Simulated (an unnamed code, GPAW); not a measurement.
# Optical response of a layer of BaPb2N2 (model structure), part 2 of 2

Aim: how much light one layer of BaPb2N2 (model structure) absorbs, and at which energies. The cell was made here by substitution or stacking, whether or not such a phase is known. The cell is first relaxed with the unnamed code.

GPAW 26.7.0; DFT, revPBE, plane-wave PAW (GPAW data sets), scalar-relativistic, RPA, optical limit.

So far: Set-up; Relaxation.

## 3. Ground state

First the ground state: is it a metal or has it a gap?

This step: DFT, revPBE, plane-wave PAW (GPAW data sets), scalar-relativistic, ground state (GPAW 26.7.0).

The cell differs from the one that the last finished run ended in (c 35.747 → 21.807 Å).

gs.py reads:

```python
from ase import Atoms
from ase.dft.bandgap import bandgap
from gpaw import GPAW, PW, FermiDirac

atoms = Atoms(['Pb', 'Pb', 'Ba', 'N', 'N'],
              cell=[[3.724959079282, 0.000000005816, 0.000000000000],
                    [-1.862479544677, 3.225909187808, 0.000000000000],
                    [0.000000000000, 0.000000000000, 21.807360460000]],
              scaled_positions=[[1.000000000000, 1.000000000000, 0.359621022400],
                                [0.333333333333, 0.666666666667, 0.640378977600],
                                [0.666666666667, 0.333333333333, 0.500000000000],
                                [1.000000000000, 1.000000000000, 0.582522054400],
                                [0.333333333333, 0.666666666667, 0.417477945600]],
              pbc=[True, True, False])
atoms.calc = GPAW(mode=PW(450), xc='revPBE', kpts={'size': (7, 7, 1), 'gamma': True},
                  occupations=FermiDirac(0.05), maxiter=150, txt='gs.txt')
print('energy (eV)', atoms.get_potential_energy())
print('Fermi level (eV)', atoms.calc.get_fermi_level())
print('valence electrons', atoms.calc.get_number_of_electrons())
print('gap (eV)', bandgap(atoms.calc, output=None)[0])
print('direct gap (eV)', bandgap(atoms.calc, direct=True, output=None)[0])
atoms.calc.write('gs.gpw')
```

Started as:

```console
OMP_NUM_THREADS=1 python gs.py
```

Numbers of over 12 decimals in the logs are rounded to 6 here.

Output:

```text
__  _  _
 | _ |_)|_||  |
 |__||  | ||/\| - 26.7.0

Versions:
  Python: 3.12.14
  ASE:    3.29.0
  Numpy:  2.5.5
  Scipy:  1.18.1
  Libxc:  7.0.0

Input parameters:
  mode=PW(ecut=450.000000),
  kpts=MonkhorstPack(size=(7, 7, 1), gamma=True),
  maxiter=150,
  occupations=Occupations(name='fermi-dirac', width=0.05, fixmagmom=False),
  xc=XC(name='revPBE')

Diagonalizing LCAO Hamiltonian
Converting LCAO to pw mode

        Pb
             N

            Ba
        N
             Pb

Atoms  # Å, Bohr magnetons
|   | symbol |         x |        y |         z |    initial magnetic moments |
| 0 |     Pb |  1.862480 | 3.225909 |  7.842385 | ( 0.0000,  0.0000,  0.0000) |
| 1 |     Pb | -0.000000 | 2.150606 | 13.964975 | ( 0.0000,  0.0000,  0.0000) |
| 2 |     Ba |  1.862480 | 1.075303 | 10.903680 | ( 0.0000,  0.0000,  0.0000) |
| 3 |      N |  1.862480 | 3.225909 | 12.703268 | ( 0.0000,  0.0000,  0.0000) |
| 4 |      N | -0.000000 | 2.150606 |  9.104092 | ( 0.0000,  0.0000,  0.0000) |

Unit cell  # Å
| periodic |         x |        y |         z |   lengths |     angles |
|      yes |  3.724959 | 0.000000 |  0.000000 |  3.724959 |  90.000000 |
|      yes | -1.862480 | 3.225909 |  0.000000 |  3.724959 |  90.000000 |
|       no |  0.000000 | 0.000000 | 21.807360 | 21.807360 | 120.000000 |

Number of symmetries: 6
Symmetry operations  # r_c * U_cc + t_c -> r_c
|   | kind |            matrix            |
| 0 |  σ   |  1, 1, 0,  0,-1, 0,  0, 0, 1 |
| 1 |  E   |  1, 0, 0,  0, 1, 0,  0, 0, 1 |
| 2 |  C3  |  0, 1, 0, -1,-1, 0,  0, 0, 1 |
| 3 |  σ   |  0,-1, 0, -1, 0, 0,  0, 0, 1 |
| 4 |  σ   | -1, 0, 0,  1, 1, 0,  0, 0, 1 |
| 5 |  C3  | -1,-1, 0,  1, 0, 0,  0, 0, 1 |

BZ-sampling:
  Number of BZ points: 49
  Number of IBZ points: 8

  Monkhorst-Pack size: [7, 7, 1]
  Monkhorst-Pack shift: [0, 0, 0]

K-points  # in reciprocal-cell coordinates
|   |                                coordinates |     weight |
| 0 | (  0.00000000,   0.00000000,   0.00000000) | 0.02040816 |
| 1 | (  0.14285714,   0.00000000,   0.00000000) | 0.12244898 |
| 2 | (  0.28571429,  -0.14285714,   0.00000000) | 0.12244898 |
| 3 | (  0.28571429,   0.00000000,   0.00000000) | 0.12244898 |
| 4 | (  0.42857143,  -0.14285714,   0.00000000) | 0.24489796 |
| 5 | (  0.42857143,   0.00000000,   0.00000000) | 0.12244898 |
| 6 | (  0.42857143,   0.28571429,   0.00000000) | 0.12244898 |
| 7 | (  0.42857143,   0.42857143,   0.00000000) | 0.12244898 |

Plane wave coefficients: 5719
Cutoff: 450.000000 eV

Spin-components: 1 (collinear spins)
Bands:           31
Projectors:      28
Spin-degeneracy: 2
Datatype:        complex128

Parallelization:
  kpt:    1
  domain: 1
  band:   1

Density:
  Valence electrons: 48.0
  Components: 1
  Grid points: [ 20  20 108]
  Charge: 0.0  # |e|

Potential:
  Grid points: [ 20  20 108]

species:
  Pb:
    name:    Lead
    id:
    Z:       82.0
    valence: 14
    core:    68
    charge:  0.0  # [|e|]
    compensation charges:
      type: gauss
      rc: 0.38  # [Å]
      lmax: 2
    cutoffs:
      filter: 2.36  # [Å]
      core: 2.43  # [Å]
    projectors
    | kind |    occ | energy [eV] | rcut [Å] |
    |   6s |  2.000 |     -11.901 |    1.259 |
    |   6p |  2.000 |      -3.435 |    1.275 |
    |   5d | 10.000 |     -21.184 |    1.217 |
    |    s |        |      15.310 |    1.259 |
    |    p |        |      23.776 |    1.275 |
    |    d |        |       6.028 |    1.217 |

    Using partial waves for Pb as LCAO basis

  Ba:
    name:    Barium
    id:
    Z:       56.0
    valence: 10
    core:    46
    charge:  0.0  # [|e|]
    compensation charges:
      type: gauss
      rc: 0.37  # [Å]
      lmax: 2
    cutoffs:
      filter: 2.06  # [Å]
      core: 2.33  # [Å]
    projectors
    | kind |    occ | energy [eV] | rcut [Å] |
    |   5s |  2.000 |     -33.650 |    1.164 |
    |   6s |  2.000 |      -3.191 |    1.164 |
    |   5p |  6.000 |     -18.758 |    1.164 |
    |    p |        |       0.000 |    1.164 |
    |    d |        |       0.000 |    1.164 |
    |    d |        |      27.211 |    1.164 |

    Using partial waves for Ba as LCAO basis

  N:
    name:    Nitrogen
    id:
    Z:       7.0
    valence: 5
    core:    2
    charge:  0.0  # [|e|]
    compensation charges:
      type: gauss
      rc: 0.18  # [Å]
      lmax: 2
    cutoffs:
      filter: 1.11  # [Å]
      core: 0.96  # [Å]
    projectors
    | kind |    occ | energy [eV] | rcut [Å] |
    |   2s |  2.000 |     -18.619 |    0.603 |
    |   2p |  3.000 |      -7.035 |    0.529 |
    |    s |        |       8.592 |    0.603 |
    |    p |        |      20.177 |    0.529 |
    |    d |        |       0.000 |    0.577 |

    Using partial waves for N as LCAO basis

Reference energy: -1358822.439481  # eV

eigensolver:
  PPCG
  Converge bands: occupied
  niter=2

density mixing:
  MSR1-Mixer
  Pratt-step length: 0.05
  Maximum mixing coefficient: 0.75
  Old densities: 10
  SVD Regularization: 0.005
  Good broyden scale: 1.0
  Trust region scale: 1.0
  Backstep threshold: 4.0
  History deletion threshold: 6.0
  Fourier metric: weight=20.0, sigma=0.015

occupation numbers:
  Fermi-Dirac:
    width: 0.0500  # eV

poisson solver:
  ecut: 3600.000000  # eV

xc functional:
  name: revPBE with 2 nearest neighbor stencil

convergence criteria:
- Maximum [total energy] change in last 3 cyles: 0.0005 eV / valence electron
- Maximum integral of absolute [dens]ity change: 0.0001 electrons / valence electron
- Maximum integral of absolute [eigenst]ate change: 4e-08 eV^2 / valence electron
maximum number of iterations: 150

SCF iterations
|iter     |      energy | eigst |  dens |
|iter:   1||  -28.035218 | +0.37 |       |
|iter:   2||  -25.674262 | -0.78 | -0.92 |
|iter:   3||  -22.953506 | -0.27 | -1.01 |
|iter:   4||  -22.761001 | -1.20 | -1.41 |
|iter:   5||  -22.680839 | -1.90 | -1.55 |
|iter:   6||  -22.664648 | -2.51 | -1.92 |
|iter:   7||  -22.664229c| -3.28 | -2.51 |
|iter:   8||  -22.664421c| -4.36 | -2.88 |
|iter:   9||  -22.664435c| -5.38 | -3.43 |
|iter:  10||  -22.664440c| -5.88 | -4.00c|
|iter:  11||  -22.664437c| -6.20 | -3.95 |
|iter:  12||  -22.664437c| -7.15 | -4.62c|
|iter:  13||  -22.664437c| -7.76c| -5.02c|

Converged in 13 steps
Energy contributions relative to reference atoms: (reference = -1358822.439481)

Energy contributions:
  Kinetic:          26.863545
  Coulomb:         -23.183119
  Zero:             -0.223728
  External:          0.000000
  Xc:              -26.121135
  Entropy:          -0.000001
  Spinorbit:         0.000000
  ----------------------------
  Free energy:     -22.664437
  Extrapolated:    -22.664437

dipole moment: (38.278128, -22.099880, 0.000073)  # |e|*Ang

Fermi level: 1.208
Eigenvalues  # (at kpt = [0.000, 0.000, 0.000])
| band index |      eig [eV] | occ [0-2] |
|          0 |       -25.935 |     2.000 |
|        ... |               |           |
|         16 |        -6.285 |     2.000 |
|         17 |        -6.161 |     2.000 |
|         18 |        -0.381 |     2.000 |
|         19 |        -0.350 |     2.000 |
|         20 |        -0.350 |     2.000 |
|         21 |         0.120 |     2.000 |
|         22 |         0.120 |     2.000 |
|         23 |         0.657 |     2.000 |
|         24 |         1.734 |     0.000 |
|         25 |         2.310 |     0.000 |
|         26 |         4.041 |     0.000 |
|         27 |         4.515 |     0.000 |
|         28 |         4.815 |     0.000 |
|         29 |         5.493 |     0.000 |
|         30 |         5.493 |     0.000 |

Gap: 1.077 eV
Transition (v -> c):
  (s=0, k=0, n=23, [0.00, 0.00, 0.00]) -> (s=0, k=0, n=24, [0.00, 0.00, 0.00])
No difference between direct/indirect transitions
vacuum-level: 4.897  # V

--- standard output ---
energy (eV) -22.664437
Fermi level (eV) 1.207750
valence electrons 48.0
gap (eV) 1.076662
direct gap (eV) 1.076662
```

This step gave:

* energy: -22.66 eV
* Fermi energy: 1.208 eV
* gap on the k-mesh: 1.077 eV
* direct gap on the mesh: 1.077 eV
* electrons: 48

There is a gap, 1.08 eV on this mesh (points off the mesh can give less), so no carriers' term is needed.

## 4. Bands for the response

The response needs many more empty bands than the density does.

This step: DFT, revPBE, plane-wave PAW (GPAW data sets), scalar-relativistic, bands at fixed density (GPAW 26.7.0).

nscf.py reads:

```python
from ase.dft.bandgap import bandgap
from gpaw import GPAW, FermiDirac

calc = GPAW('gs.gpw').fixed_density(kpts={'size': (14, 14, 1), 'gamma': True}, nbands=79, convergence={'bands': 73},
                                    occupations=FermiDirac(0.001), txt='nscf.txt')
print('gap (eV)', bandgap(calc, output=None)[0])
print('direct gap (eV)', bandgap(calc, direct=True, output=None)[0])
print('top band over the Fermi level (eV)', min(calc.get_eigenvalues(kpt=k)[72] for k in range(len(calc.get_ibz_k_points()))) - calc.get_fermi_level())
calc.write('full.gpw', mode='all')
```

Started as:

```console
OMP_NUM_THREADS=1 python nscf.py
```

Output:

```text
Diagonalizing LCAO Hamiltonian
Converting LCAO to pw mode
convergence criteria:
- Maximum integral of absolute [eigenst]ate change: 4e-08 eV^2 / valence electron
maximum number of iterations: 150

SCF iterations
|iter     |      energy | eigst |  dens |
|iter:   1||             | +3.38 |       |
|iter:   2||             | +2.17 |       |
|iter:   3||             | +1.46 |       |
|iter:   4||             | +0.64 |       |
|iter:   5||             | +0.14 |       |
|iter:   6||             | -0.33 |       |
|iter:   7||             | -0.72 |       |
|iter:   8||             | -1.15 |       |
|iter:   9||             | -1.53 |       |
|iter:  10||             | -1.92 |       |
|iter:  11||             | -2.28 |       |
|iter:  12||             | -2.66 |       |
|iter:  13||             | -3.03 |       |
|iter:  14||             | -3.46 |       |
|iter:  15||             | -3.84 |       |
|iter:  16||             | -4.23 |       |
|iter:  17||             | -4.57 |       |
|iter:  18||             | -4.93 |       |
|iter:  19||             | -5.23 |       |
|iter:  20||             | -5.58 |       |
|iter:  21||             | -5.88 |       |
|iter:  22||             | -6.22 |       |
|iter:  23||             | -6.54 |       |
|iter:  24||             | -6.80 |       |
|iter:  25||             | -7.11 |       |
|iter:  26||             | -7.41c|       |
SCF steps: 26
  __  _  _
 | _ |_)|_||  |
 |__||  | ||/\| - 26.7.0

Versions:
  Python: 3.12.14
  ASE:    3.29.0
  Numpy:  2.5.5
  Scipy:  1.18.1
  Libxc:  7.0.0

Input parameters:
  mode=PW(ecut=450.000000),
  convergence={'bands': 73},
  gpts=array([ 20,  20, 108]),
  kpts=MonkhorstPack(size=(14, 14, 1), gamma=True),
  maxiter=150,
  nbands=79,
  occupations=Occupations(name='fermi-dirac', width=0.001, fixmagmom=False),
  parallel={},
  xc=XC(name='revPBE')

--- standard output ---
gap (eV) 1.076230
direct gap (eV) 1.076662
top band over the Fermi level (eV) 17.538961
```

Read-outs, printed or worked out from the files:

- gap on the k-mesh: 1.076 eV

## 5. Dielectric function, RPA

Local fields let the induced charge screen the field inside the cell, which as a rule lowers ε, most along directions where the density is uneven.

This step: DFT, revPBE, plane-wave PAW (GPAW data sets), scalar-relativistic, RPA, optical limit (GPAW 26.7.0).

df.py reads:

```python
from gpaw.response.df import DielectricFunction

df = DielectricFunction('full.gpw', frequencies={'type': 'nonlinear', 'domega0': 0.03, 'omega2': 8},
                        ecut=50,
                        eta=0.2,
                        nbands=73,
                        truncation='2D',
                        txt='df.txt')
for direction in ['x', 'z']:
    df.get_polarizability(xc='RPA', direction=direction, filename=f'df_{direction}.csv')
```

Started as:

```console
OMP_NUM_THREADS=1 python df.py
```

Output:

```text
Using integrator: PointIntegrator
NonLinearFrequencyDescriptor(from 0.000 to 45.857 eV, 454 points)
Nonperiodic BCs:  [False False  True]
Using integrator: PointIntegrator
NonLinearFrequencyDescriptor(from 0.000 to 45.857 eV, 454 points)
Nonperiodic BCs:  [False False  True]

Calculating chi0 body with:
    Ground state adapter containing:
    Number of spins: 1
    Number of kpoints: 196
    Number of irreducible kpoints: 24
    Number of completely occupied states: 24
    Number of partially occupied states: 24

    Linear response parametrization:
    q_c: [0.0, 0.0, 0.0]
    Number of frequency points: 454
    Planewave cutoff: 50.0
    Number of bands: 73
    Number of planewaves: 205
    Broadening (eta): 0.2

Integrating chi0 body.

Symmetries of q_c:
    Direct symmetries (Uq -> q): 6
    Indirect symmetries (TUq -> q): 6
In total 12 allowed symmetries.

24 groups of equivalent kpoints. 87.755102% reduction.

Integral kind: spectral function

Calculating chi0 optical extensions with:
    Ground state adapter containing:
    Number of spins: 1
    Number of kpoints: 196
    Number of irreducible kpoints: 24
    Number of completely occupied states: 24
    Number of partially occupied states: 24

    Linear response parametrization:
    Number of frequency points: 454
    Planewave cutoff: 50.0
    Number of bands: 73
    Number of planewaves: 205
    Broadening (eta): 0.2
Integrating chi0 head and wings.

Symmetries of q_c:
    Direct symmetries (Uq -> q): 6
    Indirect symmetries (TUq -> q): 6
In total 12 allowed symmetries.

24 groups of equivalent kpoints. 87.755102% reduction.

Integral kind: spectral function wings
```

Numbers from this step:

| Property | Result |
| --- | --- |
| static polarisability along x | 7.221 Å |

Some rows of df_x.csv (energy; Re and Im without local fields; Re and Im with them):

```text
0.000000, 8.010896, 0.000000, 7.220989, 0.000000
0.460735, 8.176908, 0.153462, 7.369189, 0.137121
0.943989, 8.791073, 0.409329, 7.918527, 0.367472
1.451455, 10.253167, 1.386459, 9.226273, 1.268848
1.984998, 10.583730, 4.029688, 9.382094, 3.662316
2.546682, 12.694579, 8.840539, 11.159637, 7.567772
3.138794, 4.617336, 13.818106, 4.873060, 11.927037
3.763875, 1.643111, 9.751079, 1.750502, 8.649648
4.424758, -1.429215, 8.331519, -0.997417, 7.800189
5.124608, -1.583084, 5.643551, -1.348063, 5.142605
5.866977, -2.396242, 6.188188, -1.350122, 5.658405
6.655862, -3.075821, 2.772887, -2.894358, 2.993718
7.495775, -2.035991, 1.824023, -2.005650, 1.965970
8.391833, -1.087741, 1.440133, -1.269992, 1.405260
9.349861, -1.182639, 1.565093, -1.211099, 1.306975
10.376517, -0.972620, 1.040215, -1.055588, 0.908343
11.479449, -0.646832, 0.816469, -0.754057, 0.664362
12.667487, -0.433479, 0.938522, -0.399764, 0.672317
13.950874, -0.113899, 1.030172, -0.410850, 0.646427
15.341572, -0.634964, 1.144464, -0.413482, 0.776361
16.853625, -0.670181, 0.831467, -0.392969, 0.564264
```

The absorbance of the free sheet, E ∥ x has structure finer than the step of the table below, so its rows give means over 0.5 eV, whole bins alone (the curve runs from 0 to 17.5 eV). Peaks (eV: height): 3.18: 19.0, 5.97: 17.7, 15.44: 7.04.

Sum at mesh points, not converged in k; values under the direct gap are tails of Lorentzian lines. Table of absorbance of the free sheet, E ∥ x by photon energy; means over each step:

photon energy (eV), absorbance of the free sheet, E ∥ x (%) and a bar:
```
      0.5        0.1 
      1.0        0.3 
      1.5        1.5 ##
      2.0        4.1 #######
      2.5        9.7 ################
      3.0       17.3 #############################
      3.5       17.7 #############################
      4.0       18.1 ##############################
      4.5       17.3 #############################
      5.0       14.7 ########################
      5.5       14.8 #########################
      6.0       16.8 ############################
      6.5       12.5 #####################
      7.0        9.6 ################
      7.5        8.4 ##############
      8.0        7.1 ############
      8.5        7.2 ############
      9.0        7.4 ############
      9.5        7.1 ############
     10.0        6.2 ##########
     10.5        5.5 #########
     11.0        5.1 ########
     11.5        4.6 ########
     12.0        4.5 #######
     12.5        4.8 ########
     13.0        5.7 #########
     13.5        6.0 ##########
     14.0        5.6 #########
     14.5        6.3 ##########
     15.0        6.8 ###########
     15.5        6.8 ###########
     16.0        6.4 ###########
     16.5        5.9 ##########
     17.0        5.8 ##########
```

Sum at mesh points, not converged in k; values under the direct gap are tails of Lorentzian lines. Table of Im polarisability per area by photon energy; read off at these points:

```
photon energy (eV)  E ∥ x (Å)  E ∥ z (Å)
              0.00          0          0
              0.50      0.151    0.00273
              1.00      0.410     0.0111
              1.50       1.48     0.0237
              2.00       3.66     0.0284
              2.50       6.84     0.0496
              3.00       11.5     0.0545
              3.10       11.9     0.0553
              3.50       9.80     0.0742
              4.00       9.10      0.109
              4.50       7.50      0.127
              5.00       5.35      0.169
              5.50       4.92      0.182
              6.00       5.68      0.196
              6.50       3.43      0.204
              7.00       2.39      0.204
              7.50       1.96      0.197
              8.00       1.49      0.166
              8.50       1.48      0.209
              9.00       1.39      0.274
              9.50       1.27      0.341
             10.00       1.04      0.414
             10.50      0.876      0.527
             11.00      0.773      0.638
             11.50      0.664      0.784
             11.79      0.646      0.842
             12.00      0.623      0.790
             12.50      0.628      0.689
             13.00      0.747      0.748
             13.50      0.754      0.763
             14.00      0.650      0.721
             14.50      0.723      0.726
             15.00      0.766      0.732
             15.50      0.754      0.716
             16.00      0.686      0.717
             16.50      0.595      0.661
             17.00      0.578      0.565
```

## 6. What came out

| Property | Result |
| --- | --- |
| static polarisability along x | 7.22 Å |

In words: At this level (revPBE, RPA) the BaPb2N2 sheet has a static in-plane polarisability of 7.22 Å and absorbs 5.1 % of green light at normal incidence. On the mesh the gap is 1.08 eV and the least direct gap 1.08 eV. Excitons and phonon-assisted transitions are missing; revPBE gaps are as a rule too small, which pulls the onset down and the polarisability up, while the missing spin-orbit coupling works the other way with such heavy atoms. Spin-orbit coupling is left out although heavy atoms are present. The curves end at 17 eV, about where the summed bands run out. GPAW gives the polarisability directly, with the Coulomb interaction cut off across the sheet. The mesh misses the corner K of the hexagonal zone, so gaps read from it can be too wide where band edges lie there. The sum runs over mesh points 0.14 Å⁻¹ apart with no interpolation, so peaks are partly noise of the mesh; over so small a direct gap single mesh points weigh heavily, so ε∞, n and their changes from run to run can be far off. Besides steps told in other documents, this task had 1 step that the program refused or didn't finish; those not told in a step above aren't shown.

[Machine, clock and banner lines and Python warnings are left out of the logs.]

[Logs are printed without paths, hosts, clocks, repeated set-up lines and the standing remarks that a program may print on its own settings, such as how far it seeks lower states.]

[Hosts, paths, dates, database ids (printed as entryN), source tags and the programs' standing remarks are cut or masked in the printed files.]
